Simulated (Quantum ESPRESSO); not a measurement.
# E(M) of CePb3, part 2 of 2

Wanted: E(M) for CePb3 from a parallel start.

Quantum ESPRESSO 7.5; PBE; plane waves with SSSP 1.3 efficiency PBE potentials, no spin-orbit coupling.

So far, absolute magnetization (μB): step 2 (the free run) 0.952.

The database entry behind the starting cell is an old determination (1935), so it need not match the best structure at ambient conditions.

### Step 4. Moment fixed at 0.258 μB (continued)

Spin moment in the atom's sphere by atom:

| atom | spin moment in the atom's sphere (μB) |
| --- | --- |
| Ce1 | 0.273 |
| Pb2 | -0.005 |
| Pb3 | -0.005 |
| Pb4 | -0.005 |

Numbers from this step:

| Item | Value |
| --- | --- |
| magnetization | 0.258 μB |
| absolute magnetization | 0.305 μB |
| half the difference of the two Fermi energies | -19.9 meV |

### Step 5. Moment fixed at 0.516 μB

Contents of pw.py:

```python
from ase import Atoms
from ase.calculators.espresso import Espresso, EspressoProfile

atoms = Atoms(['Ce', 'Pb', 'Pb', 'Pb'],
    cell=[[4.864, 0.0, 0.0],
         [0.0, 4.864, 0.0],
         [0.0, 0.0, 4.864]],
    scaled_positions=[[0.0, 0.0, 0.0],
         [0.0, 0.5, 0.5],
         [0.5, 0.0, 0.5],
         [0.5, 0.5, 0.0]],
    pbc=True,
    magmoms=[0.516, 0.0, 0.0, 0.0])
input_data = {
    'control': {'calculation': 'scf', 'prefix': 'pwscf', 'outdir': './tmp', 'disk_io': 'nowf'},
    'system': {'ecutwfc': 50.0, 'ecutrho': 300.0, 'nbnd': 37, 'occupations': 'smearing', 'smearing': 'fd', 'degauss': 0.00734986, 'nspin': 2, 'tot_magnetization': 0.516},
    'electrons': {'conv_thr': 8e-09, 'electron_maxstep': 150, 'mixing_beta': 0.3},
}
atoms.calc = Espresso(
    profile=EspressoProfile(command='mpirun -n 2 pw.x -nk 2', pseudo_dir='pseudo'),
    pseudopotentials={'Pb': 'Pb.pbe-dn-kjpaw_psl.0.2.2.UPF', 'Ce': 'Ce.paw.z_12.atompaw.wentzcovitch.v1.2.upf'},
    input_data=input_data,
    kpts=(4, 4, 4),
    koffset=(0, 0, 0))
atoms.get_potential_energy()
energy = atoms.calc.results['free_energy']
print(f'free energy: {energy:.6f} eV')
print('site moments (muB):', atoms.get_magnetic_moments().round(3))
```

The run is started by

```bash
> OMP_NUM_THREADS=1 python3 pw.py > pw.log
```

The program printed:

```text
     [... lines left out ...]
free energy: -42093.467512 eV
site moments (muB): [ 0.508 -0.003 -0.003 -0.003]
--- espresso.pwo ---
Program PWSCF v.7.5 starts
     [... lines left out ...]
     number of atoms/cell      =            4
     [... lines left out ...]
     number of electrons       =        54.00 (up:  27.26, down:  26.74)
     number of Kohn-Sham states=           37
     kinetic-energy cutoff     =      50.0000  Ry
     charge density cutoff     =     300.0000  Ry
     scf convergence threshold =      8.0E-09
     [... lines left out ...]
     48 Sym. Ops., with inversion, found
     [... lines left out ...]
     number of k points=    10  Fermi-Dirac smearing, width (Ry)=  0.0073
     [... lines left out ...]
     iteration # 33     ecut=    50.00 Ry     beta= 0.30
     [... lines left out ...]
     Magnetic moment per site  (integrated on atomic sphere of radius R)
     atom   1 (R=0.292)  charge=  9.9647  magn=  0.5083
     atom   2 (R=0.292)  charge= 12.8186  magn= -0.0027
     atom   3 (R=0.292)  charge= 12.8186  magn= -0.0027
     atom   4 (R=0.292)  charge= 12.8186  magn= -0.0027
     [... lines left out ...]
     the spin up/dw Fermi energies are    12.7210   12.7738 ev
!    total energy              =   -3093.81306885 Ry
     [... lines left out ...]
     estimated scf accuracy    <          5.4E-10 Ry
     smearing contrib. (-TS)   =      -0.01672941 Ry
     [... lines left out ...]
     total magnetization       =     0.52 Bohr mag/cell
     absolute magnetization    =     0.56 Bohr mag/cell
     convergence has been achieved in  33 iterations
```

Elapsed: 2.8 min, on 2 MPI ranks of Arm Neoverse V2, shared host; peak memory 0.93 GiB.

Read from the output:

- magnetization: 0.516 μB
- absolute magnetization: 0.556 μB
- half the difference of the two Fermi energies: -26.4 meV
- largest moment: 0.5083 μB

### Step 6. A faulty input

As a test, an input with a fault in it is run.

Contents of pw.in:

```
&CONTROL
  calculation = 'scf'
  prefix = 'pwscf'
  outdir = './tmp'
  pseudo_dir = './pseudo'
  disk_io = 'nowf'
/
&SYSTEM
  ibrav = 0
  nat = 4
  ntyp = 2
  ecutwfc = 50
  ecutrho = 300
  nbnd = 37
  occupations = 'smearing'
  smearing = 'fd'
  degauss = 0.00734986
  nspin = 2
  noncolin = .true.
  starting_magnetization(1) = 0.0833
  starting_magnetization(2) = 0
/
&ELECTRONS
  conv_thr = 8d-09
  electron_maxstep = 75
  mixing_beta = 0.3
/
ATOMIC_SPECIES
Ce    140.1160 Ce.paw.z_12.atompaw.wentzcovitch.v1.2.upf
Pb    207.2000 Pb.pbe-dn-kjpaw_psl.0.2.2.UPF
CELL_PARAMETERS angstrom
   4.8640000000    0.0000000000    0.0000000000
   0.0000000000    4.8640000000    0.0000000000
   0.0000000000    0.0000000000    4.8640000000
ATOMIC_POSITIONS crystal
Ce      0.0000000000    0.0000000000    0.0000000000
Pb      0.0000000000    0.5000000000    0.5000000000
Pb      0.5000000000    0.0000000000    0.5000000000
Pb      0.5000000000    0.5000000000    0.0000000000
K_POINTS automatic
4 4 4 0 0 0
```

The run is started by

```bash
> OMP_NUM_THREADS=1 mpirun -n 2 pw.x -nk 2 -in pw.in > pw.out
```

The program printed:

```text
     [... lines left out ...]
Program PWSCF v.7.5 starts
     Error in routine iosys (1):
     noncolin .and. nspin==2 are conflicting flags
 %%%%%%%%%%%%%%%%%%%%%%%%%%%%%%%%%%%%%%%%%%%%%%%%%%%%%%%%%%%%%%%%%%%%%%%%%%%%%%
     stopping ...
```

Elapsed: 0.5 s, on 2 MPI ranks; peak memory 0.05 GiB.

The program refused the input before any cycle.

The program's message: “iosys (1): noncolin .and. nspin==2 are conflicting flags”

The fault put into the input: nspin and noncolin together.

### Step 7. The curve

The runs not shown differ in the target, the start and the number of states alone. The point at 0.95 μB is the free run, entered with slope zero.

The energy over the lowest by total spin moment:

| total spin moment (μB a cell) | energy over the lowest (meV a cell) |
| --- | --- |
| 0.000 | 16.4 |
| 0.258 | 13.7 |
| 0.516 | 7.37 |
| 0.774 | 1.51 |
| 0.948 | 0 |
| 1.032 | 0.425 |
| 1.290 | 8.40 |
| 1.548 | 30.6 |

The dE/dM by total spin moment:

| total spin moment (μB a cell) | dE/dM (meV/μB) |
| --- | --- |
| 0.000 | -0.0458 |
| 0.258 | -19.9 |
| 0.516 | -26.4 |
| 0.774 | -16.1 |
| 0.948 | 0 |
| 1.032 | 10.4 |
| 1.290 | 54.7 |
| 1.548 | 122 |

The largest site moment by total spin moment:

| total spin moment (μB a cell) | largest site moment (μB) |
| --- | --- |
| 0.000 | 4.6e-5 |
| 0.258 | 0.273 |
| 0.516 | 0.508 |
| 0.774 | 0.697 |
| 0.948 | 0.801 |
| 1.032 | 0.847 |
| 1.290 | 0.966 |
| 1.548 | 1.06 |

### Step 8. Outcome

```json
{
 "moment of the free run": "0.95 μB a cell",
 "energy at zero total moment": "16.4 meV a cell over the lowest",
 "ΔE/ΔM² from the lowest point to 1.29 and to 0.77 μB": "72 and 50 meV/μB²"
}
```

At zero total moment the site moments vanish, so the 16 meV a cell is the energy of forming them. The points show one minimum alone. The cell holds one seeded atom, so opposed orders, which may lie lower, cannot form in it. Open 4f shells have many stationary orbital fillings, so the state need not be the lowest, and spin-only moments miss the orbital part. Without a U the 4f states are treated as itinerant, which they seldom are. Energies are free energies at an electronic temperature of 1160 K, which lowers moments and differences where the moments are itinerant.

[Logs and program files are shortened in this print: banners, set-up blocks, solver, clock and traceback lines can be left out without a mark of their own.]

[Logs are printed without paths, hosts, clocks, repeated set-up lines and the standing remarks that a program may print on its own settings, such as how far it seeks lower states.]

[Hosts, paths, dates, database ids (printed as entryN), source tags and the programs' standing remarks are cut or masked in the printed files.]

[Where a cell is said to come from a database of computed structures, the database is the Materials Project.]
